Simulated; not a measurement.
## Bi2S3 (Bismuthinite): the gap up the ladder of methods

Aim: the gap of Bi2S3 (Bismuthinite) at several levels of theory on one structure, with the time that each takes.

Calculated with an electronic-structure code; density functionals, hybrids and G0W0, plane waves, PAW.

**Experimental background.**

- Gap 1.3 eV: band gap, approximate experimental value from earlier reports; bulk crystal (pristine material, literature) (quoted in “Thermoelectric Performance of n-Type Magnetic Element Doped Bi2S3”, 2022, pmc:9096796).

Report form: the programs' logs are mostly left out.

In doubt: masses and optical values from hybrid runs of this build are listed as unsure (step 7), which bears on the screening that GW takes from such a start.

### 1. Set-up

Symmetry: Pnma, No. 62, orthorhombic system. Conventional cell: a = 11.316 Å, b = 3.971 Å, c = 11.178 Å, α = 90.00°, β = 90.00°, γ = 90.00°. Nearest to Bi lie 6 S at 2.67 to 3.06 Å. Bi has 7 S at 2.59 to 3.32 Å nearest. S has 3 Bi at 2.68 to 2.74 Å nearest. S has 5 Bi at 2.59 to 3.06 Å nearest. Nearest to S lie 5 Bi at 2.67 to 3.32 Å. Farther neighbours and most contacts between anions are not listed.

The cell and positions come from the Crystallography Open Database and are kept as given unless a step says otherwise. Spin-orbit coupling is left out unless a step names it. The default PAW set here is soft_2. Its files were made with PBE.

### 2. PBE on the 2×6×2 mesh

The cheap functional maps the bands first; the places of the edges decide which points the dearer methods must see.

This step: DFT, PBE, plane waves, PAW.

Input file input.yaml:

```yaml
crystal:
  lattice:
    - [11.316, 0.0, 0.0]
    - [0.0, 3.9709, 0.0]
    - [0.0, 0.0, 11.178]
  atoms:
    - { symbol: Bi, position: [0.48339, 0.25, 0.32581] }
    - { symbol: Bi, position: [0.01661, 0.75, 0.82581] }
    - { symbol: Bi, position: [0.98339, 0.25, 0.17419] }
    - { symbol: Bi, position: [0.51661, 0.75, 0.67419] }
    - { symbol: Bi, position: [0.34069, 0.75, 0.03429] }
    - { symbol: Bi, position: [0.15931, 0.25, 0.53429] }
    - { symbol: Bi, position: [0.84069, 0.75, 0.46571] }
    - { symbol: Bi, position: [0.65931, 0.25, 0.96571] }
    - { symbol: S, position: [0.2854, 0.25, 0.1941] }
    - { symbol: S, position: [0.2146, 0.75, 0.6941] }
    - { symbol: S, position: [0.7854, 0.25, 0.3059] }
    - { symbol: S, position: [0.7146, 0.75, 0.8059] }
    - { symbol: S, position: [0.55, 0.75, 0.1284] }
    - { symbol: S, position: [0.95, 0.25, 0.6284] }
    - { symbol: S, position: [0.05, 0.75, 0.3716] }
    - { symbol: S, position: [0.45, 0.25, 0.8716] }
    - { symbol: S, position: [0.3756, 0.75, 0.4423] }
    - { symbol: S, position: [0.1244, 0.25, 0.9423] }
    - { symbol: S, position: [0.8756, 0.75, 0.0577] }
    - { symbol: S, position: [0.6244, 0.25, 0.5577] }
kpoints:
  mp_grid: { grid: [2, 6, 2] }
  band_path:
    path:
      - [[0.0, 0.0, 0.0], [0.5, 0.0, 0.0], [0.5, 0.5, 0.0], [0.0, 0.5, 0.0], [0.0, 0.0, 0.0], [0.0, 0.0, 0.5], [0.5, 0.0, 0.5], [0.5, 0.5, 0.5], [0.0, 0.5, 0.5], [0.0, 0.0, 0.5]]
      - [[0.5, 0.0, 0.0], [0.5, 0.0, 0.5]]
      - [[0.0, 0.5, 0.0], [0.0, 0.5, 0.5]]
      - [[0.5, 0.5, 0.0], [0.5, 0.5, 0.5]]
    npoints: 10
hamiltonian:
  xc: pbe
scf:
  occupations: { method: fermi_dirac, width: 0.02 }
  n_extra_bands: 10
output:
  eigenvalues: true
```

On the command line:

```bash
$ dft run input.yaml --threads 16 --pin off --max-ram 82944MiB --backend cuda --events-out ev --progress --plain --runs-dir out --devices 1 --max-vram 78GiB
```

The job ended after 3.3 s (1 × NVIDIA GB200 (shared by 2 runs) with 16 threads of Arm Neoverse V2, shared host; peak memory 1.3 GiB; 12 s of CPU time).

Numbers from this step:

* filled bands: 96
* gap: 1.420 eV
* valence top at: k = (0.350, 0.000, 0.000)
* conduction bottom at: k = (0.000, 0.000, 0.150)
* least direct gap: 1.454 eV

The gap is indirect, with the least direct gap 0.03 eV higher.

### 3. PBE+SOC on the 2×6×2 mesh

Spin-orbit coupling can split or shift the edges; a non-collinear run measures by how much.

This step: DFT, PBE with spin-orbit coupling, plane waves, PAW.

input.yaml, the sections that differ from step 2:

```yaml
kpoints:
  mp_grid: { grid: [2, 6, 2] }
  band_path:
    path:
      - [0.0, 0.0, 0.0]
      - [0.5, 0.0, 0.0]
      - [0.5, 0.5, 0.0]
      - [0.0, 0.5, 0.0]
      - [0.0, 0.0, 0.5]
      - [0.5, 0.0, 0.5]
      - [0.5, 0.5, 0.5]
      - [0.0, 0.5, 0.5]
      - [0.35, 0.0, 0.0]
      - [0.0, 0.0, 0.15]
      - [0.0, 0.0, 0.2]
    npoints: 1
scf:
  occupations: { method: fixed }
  n_extra_bands: 20
magnetization:
  noncollinear: true
  spin_orbit: true
# crystal, hamiltonian, output: as in step 2
```

Wall time 3.3 s (1 × NVIDIA GB200 (shared by 2 runs) with 16 threads); peak memory 2.2 GiB.

Numbers from this step:

* gap: 0.9776 eV
* valence top at: k = (0.350, 0.000, 0.000)
* conduction bottom at: k = (0.000, 0.000, 0.150)
* least direct gap: 1.009 eV

The gap stands −0.44 eV against PBE.

### 4. HSE06 on the 2×4×2 mesh

The screened hybrid is the usual rung above semilocal functionals: a quarter of exact exchange, cut off beyond a few ångström.

This step: DFT, HSE06, plane waves, PAW.

Edit input.yaml of step 3 so:

```diff
@@ -27,3 +27,3 @@
 kpoints:
-  mp_grid: { grid: [2, 6, 2] }
+  mp_grid: { grid: [2, 4, 2] }
   band_path:
@@ -43,9 +43,6 @@
 hamiltonian:
-  xc: pbe
+  xc: hse06
 scf:
   occupations: { method: fixed }
-  n_extra_bands: 20
-magnetization:
-  noncollinear: true
-  spin_orbit: true
+  n_extra_bands: 10
 output:
```

It took 33 s on 1 × NVIDIA GB200 (shared by 2 runs) with 16 threads; peak memory 3.4 GiB.

Numbers from this step:

```
gap                  : 2.046 eV
valence top at       : k = (0.350, 0.000, 0.000)
conduction bottom at : k = (0.000, 0.000, 0.150)
least direct gap     : 2.074 eV
```

The gap stands +0.63 eV against PBE.

### 5. HSE06+SOC on the 2×4×2 mesh

This step: DFT, HSE06 with spin-orbit coupling, plane waves, PAW.

Edit input.yaml of step 4 so:

```diff
@@ -46,3 +46,6 @@
   occupations: { method: fixed }
-  n_extra_bands: 10
+  n_extra_bands: 20
+magnetization:
+  noncollinear: true
+  spin_orbit: true
 output:
```

The job ended after 2.3 min (1 × NVIDIA GB200 (shared by 2 runs) with 16 threads; peak memory 9.1 GiB).

This step gave:

* gap: 1.511 eV
* valence top at: k = (0.350, 0.000, 0.000)
* conduction bottom at: k = (0.000, 0.000, 0.150)
* least direct gap: 1.536 eV

The gap stands −0.54 eV against HSE06.

### 6. G0W0@PBE, 2×4×2 mesh, 2987 empty bands, screening to 190 eV, hard PAW files

G0W0 replaces the xc potential by the self-energy, built once from these orbitals. Only a window of levels is corrected, while the sums run over the empty bands that the input names. This step takes hard PAW files.

This step: G0W0 on PBE, plane waves, PAW.

Edit input.yaml of step 5 so:

```diff
@@ -28,25 +28,12 @@
   mp_grid: { grid: [2, 4, 2] }
-  band_path:
-    path:
-      - [0.0, 0.0, 0.0]
-      - [0.5, 0.0, 0.0]
-      - [0.5, 0.5, 0.0]
-      - [0.0, 0.5, 0.0]
-      - [0.0, 0.0, 0.5]
-      - [0.5, 0.0, 0.5]
-      - [0.5, 0.5, 0.5]
-      - [0.0, 0.5, 0.5]
-      - [0.35, 0.0, 0.0]
-      - [0.0, 0.0, 0.15]
-      - [0.0, 0.0, 0.2]
-    npoints: 1
 hamiltonian:
-  xc: hse06
+  xc: pbe
+  pseudopotentials: { kind: paw, source: dft }
 scf:
   occupations: { method: fixed }
-  n_extra_bands: 20
-magnetization:
-  noncollinear: true
-  spin_orbit: true
-output:
-  eigenvalues: true
+gw:
+  n_empty_bands: 2987
+  ecut_chi: 190.0
+  qp_bands: [v4, c4]
+  qp_kpoints: band_edges
+  screening: { model: contour_deformation }
```

Wall time 6.6 min (1 × NVIDIA GB200 (shared by 2 runs) with 16 threads); peak memory 25 GiB.

Numbers from this step:

```
bands summed                                 : 3115
RPA ε∞ on this mesh (eigenvalues)            : 10.01, 13.27, 13.44
plane waves in the screening matrix          : 3021
G0W0 gap on the mesh                         : 1.838 eV
k of the valence top                         : -0.5, 0, 0
k of the conduction bottom                   : 0, 0, 0
starting gap on the mesh                     : 1.460 eV
least direct G0W0 gap on the computed points : 1.925 eV
```

The gap on the mesh goes from 1.46 eV to 1.84 eV, a correction of +0.38 eV. Between the two edge states, bare exchange in place of the xc potential would open the gap by 5.22 eV, and correlation takes back 4.85 eV. The start differs from the 1.42 eV found before because this mesh misses an edge (the files differ too).

### 7. G0W0@HSE06, 2×4×2 mesh, 1499 empty bands, screening to 120 eV, hard PAW files

The same correction from a different start measures what one shot leaves open. Bands and cutoff are not those of the step before, so part of the change comes from them.

This step: G0W0 on HSE06, plane waves, PAW.

Edit input.yaml of step 6 so:

```diff
@@ -29,3 +29,3 @@
 hamiltonian:
-  xc: pbe
+  xc: hse06
   pseudopotentials: { kind: paw, source: dft }
@@ -34,4 +34,4 @@
 gw:
-  n_empty_bands: 2987
-  ecut_chi: 190.0
+  n_empty_bands: 1499
+  ecut_chi: 120.0
   qp_bands: [v4, c4]
```

Wall time 9.7 min (1 × NVIDIA GB200 (shared by 2 runs) with 16 threads); peak memory 12 GiB.

Numbers from this step:

```yaml
bands_summed: 1627
rpa_eps_infinity_on_this_mesh_eigenvalues: 7.662, 9.969, 9.976
plane_waves_in_the_screening_matrix: 1525
g0w0_gap_on_the_mesh: 2.063 eV
k_of_the_valence_top: -0.5, 0, 0
k_of_the_conduction_bottom: 0, 0, 0
starting_gap_on_the_mesh: 2.079 eV
least_direct_g0w0_gap_on_the_computed_points: 2.144 eV
```

Against the run with 2×4×2 mesh, 2987 empty bands, screening to 190 eV, hard PAW files on PBE, the gap moves by +0.23 eV, while the start moved by +0.62 eV.

### 8. All levels together

Times are wall times on 1 × NVIDIA GB200 (shared by 2 runs) with 16 threads of Arm Neoverse V2, shared host, good to a factor of about two. G0W0 rows are gaps on the mesh, lowered by the amount that the mesh misses the start's edges, a rough step that assumes the same correction there, and left as they are where G0W0 moved an edge. Each GW time includes its own self-consistent start, and the row with a band path holds that path's cost.

```tsv
level	mesh	empty bands, cutoff	gap (eV)	least direct gap (eV)	time
PBE	2×6×2	-	1.42	1.45	3.3 s
PBE+SOC	2×6×2	-	0.98	1.01	3.3 s
HSE06	2×4×2	-	2.05	2.07	33 s
HSE06+SOC	2×4×2	-	1.51	1.54	2.3 min
G0W0@PBE	2×4×2	2987, 190 eV	1.80	-	6.6 min
G0W0@HSE06	2×4×2	1499, 120 eV	2.03	-	9.7 min
```

### 9. What came out

```json
{
  "PBE": "1.42 eV",
  "PBE+SOC": "0.98 eV",
  "HSE06": "2.05 eV",
  "HSE06+SOC": "1.51 eV",
  "G0W0@PBE": "1.80 eV (3115 bands)",
  "G0W0@HSE06": "2.03 eV (1627 bands)",
  "how G0W0 is read": "gap on the mesh, lowered by the amount that the mesh misses the start's edges, a rough step that assumes the same correction there",
  "known limits": "not at the basis limit; no spin-orbit coupling; coarse k mesh"
}
```

The lowest rung within 0.25 eV of G0W0@PBE is HSE06 (2.05 eV). Of the functionals, HSE06 lies nearest G0W0@PBE (+0.25 eV), at 0.083 times its time. The G0W0 values span 0.23 eV over their starting points, which themselves span 0.63 eV; the highest and lowest are at different counts of bands, so the spread is not like for like. Spin-orbit coupling changes the PBE gap by −0.44 eV; only rows marked SOC hold it. The G0W0 rows differ in bands and cutoff, so their differences hold a basis part of either sign. Against experiment, by G0W0@PBE: the gap of 1.80 eV lies +0.50 eV from the measured 1.3 eV (kind not stated, quoted 2022). The calculation has static nuclei and no excitons; a measured gap holds zero-point and thermal motion, which mostly lowers it. With atoms this heavy the missing spin-orbit coupling can matter too. Bands and cutoff are finite, so the gap is not at the basis limit. The miss can reach some tenths of an eV and take either sign; the mesh is an error of its own. The 2×4×2 mesh is coarse for this cell (its supercell is 16 Å along the shortest edge). The RPA ε∞ on it, from the PBE start, is 10.01, 13.27 and 13.44; such meshes misread the long-range screening, most where the gap is narrow. Where an edge is built on 6p states of lead, bismuth or thallium, scalar-relativistic gaps usually stand too wide, by a few tenths to over one eV.

[Paths, hosts, dates, memory and timing lines, banners, echoed tables and standing remarks are left out of the program output.]

[Logs are printed without paths, hosts, clocks, repeated set-up lines and the standing remarks that a program may print on its own settings, such as how far it seeks lower states.]

[Runs of the session that timed out or met a known fault of the program may be left out.]

[Cells called generated may have been cut or substituted from an entry of the Crystallography Open Database or the Materials Project.]

[Hosts, paths, dates, database ids (printed as entryN), source tags and the programs' standing remarks are cut or masked in the printed files.]
